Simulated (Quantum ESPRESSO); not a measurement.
**ZrO2 (Cubic zirconia): what a setting does to the phonons**

Wanted: convergence of the phonon frequencies of ZrO2 (Cubic zirconia).

Program: Quantum ESPRESSO 7.5. Level of theory: DFT LDA, scalar-relativistic, plane waves, PseudoDojo norm-conserving pseudopotentials. Results are calculated unless marked as measured.

The database entry behind the starting cell differs from later determinations by our own check (about 0.5 % short), so it need not match the best structure at ambient conditions.

### 1. The starting structure

Symmetry: Fm-3m, No. 225, cubic system. Conventional cell: a = 5.070 Å, b = 5.070 Å, c = 5.070 Å, α = 90.00°, β = 90.00°, γ = 90.00°. Nearest to Zr lie 8 O at 2.20 Å. Nearest to O lie 4 Zr at 2.20 Å. Farther neighbours and most contacts between anions are not listed.

### 2. A probe with smearing

A cheap run with smearing and empty bands tells whether the crystal has a gap, which decides between fixed occupations and smearing later on.

probe.in

```
 &control
    calculation='scf',
    prefix='x',
    outdir='./tmp',
    pseudo_dir='./pseudo',
    tprnfor=.true.,
    tstress=.true.,
    verbosity='high',
 /
 &system
    ibrav=2,
    celldm(1)=9.58091145,
    nat=3,
    ntyp=2,
    ecutwfc=92.0,
    occupations='smearing',
    smearing='gaussian',
    degauss=0.01,
 /
 &electrons
    conv_thr=1.0d-07,
    mixing_beta=0.7,
    electron_maxstep=100,
 /
ATOMIC_SPECIES
 Zr     91.2240  Zr.upf
 O      15.9990  O.upf
ATOMIC_POSITIONS crystal
 Zr     0.000000000   0.000000000   0.000000000
 O      0.750000000   0.750000000   0.750000000
 O      0.250000000   0.250000000   0.250000000
K_POINTS automatic
 6 6 6 0 0 0
```

Launch:

```console
$ OMP_NUM_THREADS=1 mpirun -n 4 pw.x -nk 4 -in probe.in > probe.out
```

The log of the run:

```text
[banners, grids, parts of the stress and lines that vanish by symmetry left out]
Program PWSCF v.7.5
     bravais-lattice index     =            2
     lattice parameter (alat)  =       9.5809  a.u.
[...]
kinetic-energy cutoff     =      92.0000  Ry
     charge density cutoff     =     368.0000  Ry
     scf convergence threshold =      1.0E-07
[...]
Exchange-correlation= SLA  PW   NOGX NOGC
                           (   1   4   0   0   0   0   0)
[...]
48 Sym. Ops., with inversion, found
[...]
(     0          1          0      )
                  (     0          0          1      )
[...]
(  0.0000000  1.0000000  0.0000000 )
                  (  0.0000000  0.0000000  1.0000000 )
[...]
(     1          0         -1      )
                  (     0          0         -1      )
[...]
(     0          1         -1      )
                  (     0          1          0      )
[...]
( -1.0000000  0.0000000  0.0000000 )
                  (  0.0000000  1.0000000  0.0000000 )
[...]
number of k points=    16  Gaussian smearing, width (Ry)=  0.0100
[...]
End of self-consistent calculation
[...]
the Fermi energy is    13.5526 ev
!    total energy              =    -167.85908187 Ry
[...]
convergence has been achieved in  11 iterations
[...]
atom    1 type  1   force =     0.00000000    0.00000000    0.00000000
     atom    2 type  2   force =     0.00000000    0.00000000    0.00000000
     atom    3 type  2   force =     0.00000000    0.00000000    0.00000000
[...]
Total force =     0.000000     Total SCF correction =     0.000000
[...]
total   stress  (Ry/bohr**3)                   (kbar)     P=      -69.59
[...]
XML data file, charge density, pseudopotentials, collected wavefunctions

   JOB DONE.
```

It took 5.8 s on 4 MPI ranks of Arm Neoverse V1, shared host; 23 s of CPU time.

Numbers from this step:

| Item | Value |
| --- | --- |
| volume per atom | 10.86 Å³ |
| pressure | -6.959 GPa |
| gap on the k-mesh | 3.286 eV |

A gap of 3.3 eV opens on this mesh, so the crystal is taken as an insulator; the start stands at -7.0 GPa.

### 3. Relaxation

The relaxation runs at a cutoff a fifth above that of the response, since stress converges more slowly with the basis than frequencies do. Forces and stress are brought to rest with tight thresholds.

relax.in

```
 &control
    calculation='vc-relax',
    prefix='x',
    outdir='./tmp',
    pseudo_dir='./pseudo',
    tprnfor=.true.,
    tstress=.true.,
    forc_conv_thr=2.0d-05,
    etot_conv_thr=1.0d-07,
    nstep=40,
 /
 &system
    ibrav=2,
    celldm(1)=9.58091145,
    nat=3,
    ntyp=2,
    ecutwfc=110,
    occupations='fixed',
    nbnd=14,
 /
 &electrons
    conv_thr=1.0d-11,
    mixing_beta=0.7,
    electron_maxstep=100,
 /
 &ions
 /
 &cell
    press_conv_thr=0.2,
 /
ATOMIC_SPECIES
 Zr     91.2240  Zr.upf
 O      15.9990  O.upf
ATOMIC_POSITIONS crystal
 Zr     0.000000000   0.000000000   0.000000000
 O      0.750000000   0.750000000   0.750000000
 O      0.250000000   0.250000000   0.250000000
K_POINTS automatic
 8 8 8 0 0 0
```

Launch:

```console
$ OMP_NUM_THREADS=1 mpirun -n 4 pw.x -nk 4 -in relax.in > relax.out
```

The log of the run:

```text
[banners, grids, parts of the stress and lines that vanish by symmetry left out]
[banner, memory and clock lines left out]
Program PWSCF v.7.5

[...]
kinetic-energy cutoff     =     110.0000  Ry
     charge density cutoff     =     440.0000  Ry
     scf convergence threshold =      1.0E-11
[...]
energy convergence thresh.=      1.0E-07
     force convergence thresh. =      2.0E-05
     press convergence thresh. =      2.0E-01
     Exchange-correlation= SLA  PW   NOGX NOGC
                           (   1   4   0   0   0   0   0)
[...]
48 Sym. Ops., with inversion, found
[...]
number of k points=    29
[...]
End of self-consistent calculation
[...]
highest occupied, lowest unoccupied level (ev):    12.0501   15.3362
!    total energy              =    -167.85910626 Ry
[...]
convergence has been achieved in  11 iterations
[...]
atom    1 type  1   force =    -0.00000000   -0.00000000    0.00000000
     atom    2 type  2   force =     0.00000000    0.00000000    0.00000000
     atom    3 type  2   force =     0.00000000    0.00000000    0.00000000
     Total force =     0.000000     Total SCF correction =     0.000000
[...]
total   stress  (Ry/bohr**3)                   (kbar)     P=      -69.56
[...]
number of bfgs steps    =   0
[...]
CELL_PARAMETERS (alat=  9.58091145)
[...]
ATOMIC_POSITIONS (crystal)
Zr               0.0000000000        0.0000000000       -0.0000000000
O                0.7500000000        0.7500000000        0.7500000000
O                0.2500000000        0.2500000000        0.2500000000
[...]
New effective cutoffs (rho, wfc):  448.80  112.61
[...]
End of self-consistent calculation
[...]
highest occupied, lowest unoccupied level (ev):    12.6493   16.0292
!    total energy              =    -167.86038810 Ry
[...]
convergence has been achieved in  10 iterations
[...]
atom    1 type  1   force =     0.00000000    0.00000000    0.00000000
     atom    2 type  2   force =     0.00000000    0.00000000   -0.00000000
     atom    3 type  2   force =    -0.00000000   -0.00000000    0.00000000
     Total force =     0.000000     Total SCF correction =     0.000000
[...]
total   stress  (Ry/bohr**3)                   (kbar)     P=       23.52
[...]
number of bfgs steps    =   1
[...]
CELL_PARAMETERS (alat=  9.58091145)
[...]
ATOMIC_POSITIONS (crystal)
Zr               0.0000000000        0.0000000000       -0.0000000000
[...]
New effective cutoffs (rho, wfc):  446.14  111.95
[...]
End of self-consistent calculation
[...]
highest occupied, lowest unoccupied level (ev):    12.4982   15.8549
!    total energy              =    -167.86053193 Ry
[...]
convergence has been achieved in  10 iterations
[...]
atom    1 type  1   force =     0.00000000    0.00000000    0.00000000
     atom    2 type  2   force =    -0.00000000   -0.00000000   -0.00000000
     atom    3 type  2   force =     0.00000000    0.00000000    0.00000000
     Total force =     0.000000     Total SCF correction =     0.000000
[...]
total   stress  (Ry/bohr**3)                   (kbar)     P=       -1.02
[...]
number of bfgs steps    =   2
[...]
CELL_PARAMETERS (alat=  9.58091145)
[...]
ATOMIC_POSITIONS (crystal)
[...]
New effective cutoffs (rho, wfc):  446.25  111.97
[...]
End of self-consistent calculation
[...]
highest occupied, lowest unoccupied level (ev):    12.5045   15.8621
!    total energy              =    -167.86053221 Ry
[...]
convergence has been achieved in   8 iterations
[...]
atom    1 type  1   force =     0.00000000    0.00000000   -0.00000000
     atom    2 type  2   force =     0.00000000   -0.00000000    0.00000000
     atom    3 type  2   force =     0.00000000   -0.00000000    0.00000000
     Total force =     0.000000     Total SCF correction =     0.000000
[...]
total   stress  (Ry/bohr**3)                   (kbar)     P=       -0.01
[...]
number of bfgs steps    =   3
[...]
small trust_radius: resetting bfgs history
[...]
CELL_PARAMETERS (alat=  9.58091145)
[...]
ATOMIC_POSITIONS (crystal)
[...]
New effective cutoffs (rho, wfc):  446.26  111.97
[...]
End of self-consistent calculation
[...]
highest occupied, lowest unoccupied level (ev):    12.5046   15.8622
!    total energy              =    -167.86053221 Ry
[...]
convergence has been achieved in   2 iterations
[...]
atom    1 type  1   force =     0.00000000    0.00000000    0.00000000
     atom    2 type  2   force =     0.00000000    0.00000000    0.00000000
     atom    3 type  2   force =    -0.00000000   -0.00000000   -0.00000000
     Total force =     0.000000     Total SCF correction =     0.000000
[...]
total   stress  (Ry/bohr**3)                   (kbar)     P=        0.01
[...]
bfgs converged in   5 scf cycles and   4 bfgs steps
[...]
End of BFGS Geometry Optimization
     Final enthalpy           =    -167.8605322054 Ry
     File ./tmp/x.bfgs deleted, as requested
[...]
CELL_PARAMETERS (alat=  9.58091145)
[...]
ATOMIC_POSITIONS (crystal)
[...]
O                0.7500000000        0.7500000000        0.7500000000
O                0.2500000000        0.2500000000        0.2500000000
[...]
Final scf calculation at the relaxed structure.
[...]
kinetic-energy cutoff     =     110.0000  Ry
     charge density cutoff     =     440.0000  Ry
     scf convergence threshold =      1.0E-13
[...]
press convergence thresh. =      2.0E-01
     Exchange-correlation= SLA  PW   NOGX NOGC
                           (   1   4   0   0   0   0   0)
[...]
48 Sym. Ops., with inversion, found
[...]
number of k points=    29
[...]
End of self-consistent calculation
[...]
highest occupied, lowest unoccupied level (ev):    12.5046   15.8622
!    total energy              =    -167.86052993 Ry
[...]
convergence has been achieved in  19 iterations
[...]
atom    1 type  1   force =     0.00000000    0.00000000    0.00000000
     atom    2 type  2   force =    -0.00000000   -0.00000000   -0.00000000
     atom    3 type  2   force =     0.00000000    0.00000000    0.00000000
     Total force =     0.000000     Total SCF correction =     0.000000
[...]
total   stress  (Ry/bohr**3)                   (kbar)     P=        0.00
[...]
XML data file, charge density, pseudopotentials, collected wavefunctions
```

Wall time 59 s (4 MPI ranks); 3.9 min of CPU time.

The steps of the relaxation:

```
step  energy less that of the first step (eV)  largest force (eV/Å)  pressure (GPa)  volume (Å³)
   1                                   0.0000                0.0000           -6.96        32.58
   2                                  -0.0174                0.0000            2.35        31.44
   3                                  -0.0194                0.0000           -0.10        31.72
   4                                  -0.0194                0.0000            0.00        31.71
   5                                  -0.0194                0.0000            0.00        31.71
   6                                  -0.0194                0.0000            0.00        31.71
```

```
conventional cell, symmetrised  before  after  change
                         a (Å)   5.070  5.024  -0.9 %
                         b (Å)   5.070  5.024  -0.9 %
                         c (Å)   5.070  5.024  -0.9 %
              volume (Å³/atom)   10.86  10.57  -2.7 %
```

The relaxed structure:

```xyz
3
Lattice="-2.5122 0.0000 2.5122 0.0000 2.5122 2.5122 -2.5122 2.5122 0.0000" Properties=species:S:1:pos:R:3 pbc="T T T"
Zr    0.0000    0.0000    0.0000
O    -3.7682    3.7682    3.7682
O    -1.2561    1.2561    1.2561
```

The last row of the table of steps is pw.x's closing run on a basis chosen anew for the final cell, so its energy can jump.

Read from the output:

```yaml
volume_per_atom: 10.57 Å³
pressure: 0 GPa
gap_on_the_k_mesh: 3.358 eV
```

The volume changes by -2.7 % from the cell with which this run began.

### 4. Ground state

The response is built on this ground state, so it is converged far tighter than an energy would need. With a gap, occupations are fixed, which also allows the response to an electric field.

scf.in

```
 &control
    calculation='scf',
    prefix='x',
    outdir='./tmp',
    pseudo_dir='./pseudo',
    tprnfor=.true.,
    tstress=.true.,
 /
 &system
    ibrav=2,
    celldm(1)=9.49456891,
    nat=3,
    ntyp=2,
    ecutwfc=92.0,
    occupations='fixed',
    nbnd=14,
 /
 &electrons
    conv_thr=1.0d-12,
    mixing_beta=0.7,
    electron_maxstep=100,
 /
ATOMIC_SPECIES
 Zr     91.2240  Zr.upf
 O      15.9990  O.upf
ATOMIC_POSITIONS crystal
 Zr     0.000000000   0.000000000   0.000000000
 O      0.750000000   0.750000000   0.750000000
 O      0.250000000   0.250000000   0.250000000
K_POINTS automatic
 8 8 8 0 0 0
```

Launch:

```console
$ OMP_NUM_THREADS=1 mpirun -n 4 pw.x -nk 4 -in scf.in > scf.out
```

The log of the run:

```text
[banners, grids, parts of the stress and lines that vanish by symmetry left out]
[banner, memory and clock lines left out]
Program PWSCF v.7.5

[...]
kinetic-energy cutoff     =      92.0000  Ry
     charge density cutoff     =     368.0000  Ry
     scf convergence threshold =      1.0E-12
[...]
Exchange-correlation= SLA  PW   NOGX NOGC
                           (   1   4   0   0   0   0   0)
[...]
48 Sym. Ops., with inversion, found
[...]
number of k points=    29
[...]
End of self-consistent calculation
[...]
highest occupied, lowest unoccupied level (ev):    12.5046   15.8623
!    total energy              =    -167.86050704 Ry
[...]
convergence has been achieved in  14 iterations
[...]
atom    1 type  1   force =     0.00000000    0.00000000    0.00000000
     atom    2 type  2   force =     0.00000000    0.00000000    0.00000000
     atom    3 type  2   force =    -0.00000000   -0.00000000   -0.00000000
     Total force =     0.000000     Total SCF correction =     0.000000
[...]
total   stress  (Ry/bohr**3)                   (kbar)     P=        0.03
[...]
XML data file, charge density, pseudopotentials, collected wavefunctions
```

It took 13 s on 4 MPI ranks.

This step gave:

```yaml
pressure: 0.003000 GPa
```

The cell stands at 0.0030 GPa, close enough for phonons.

[end of part 1 of 4]

[Host names and launcher messages were left out of these logs when they were recorded.]

[Logs are printed without paths, hosts, clocks, repeated set-up lines and the standing remarks that a program may print on its own settings, such as how far it seeks lower states.]

[Hosts, paths, dates, database ids (printed as entryN), source tags and the programs' standing remarks are cut or masked in the printed files.]
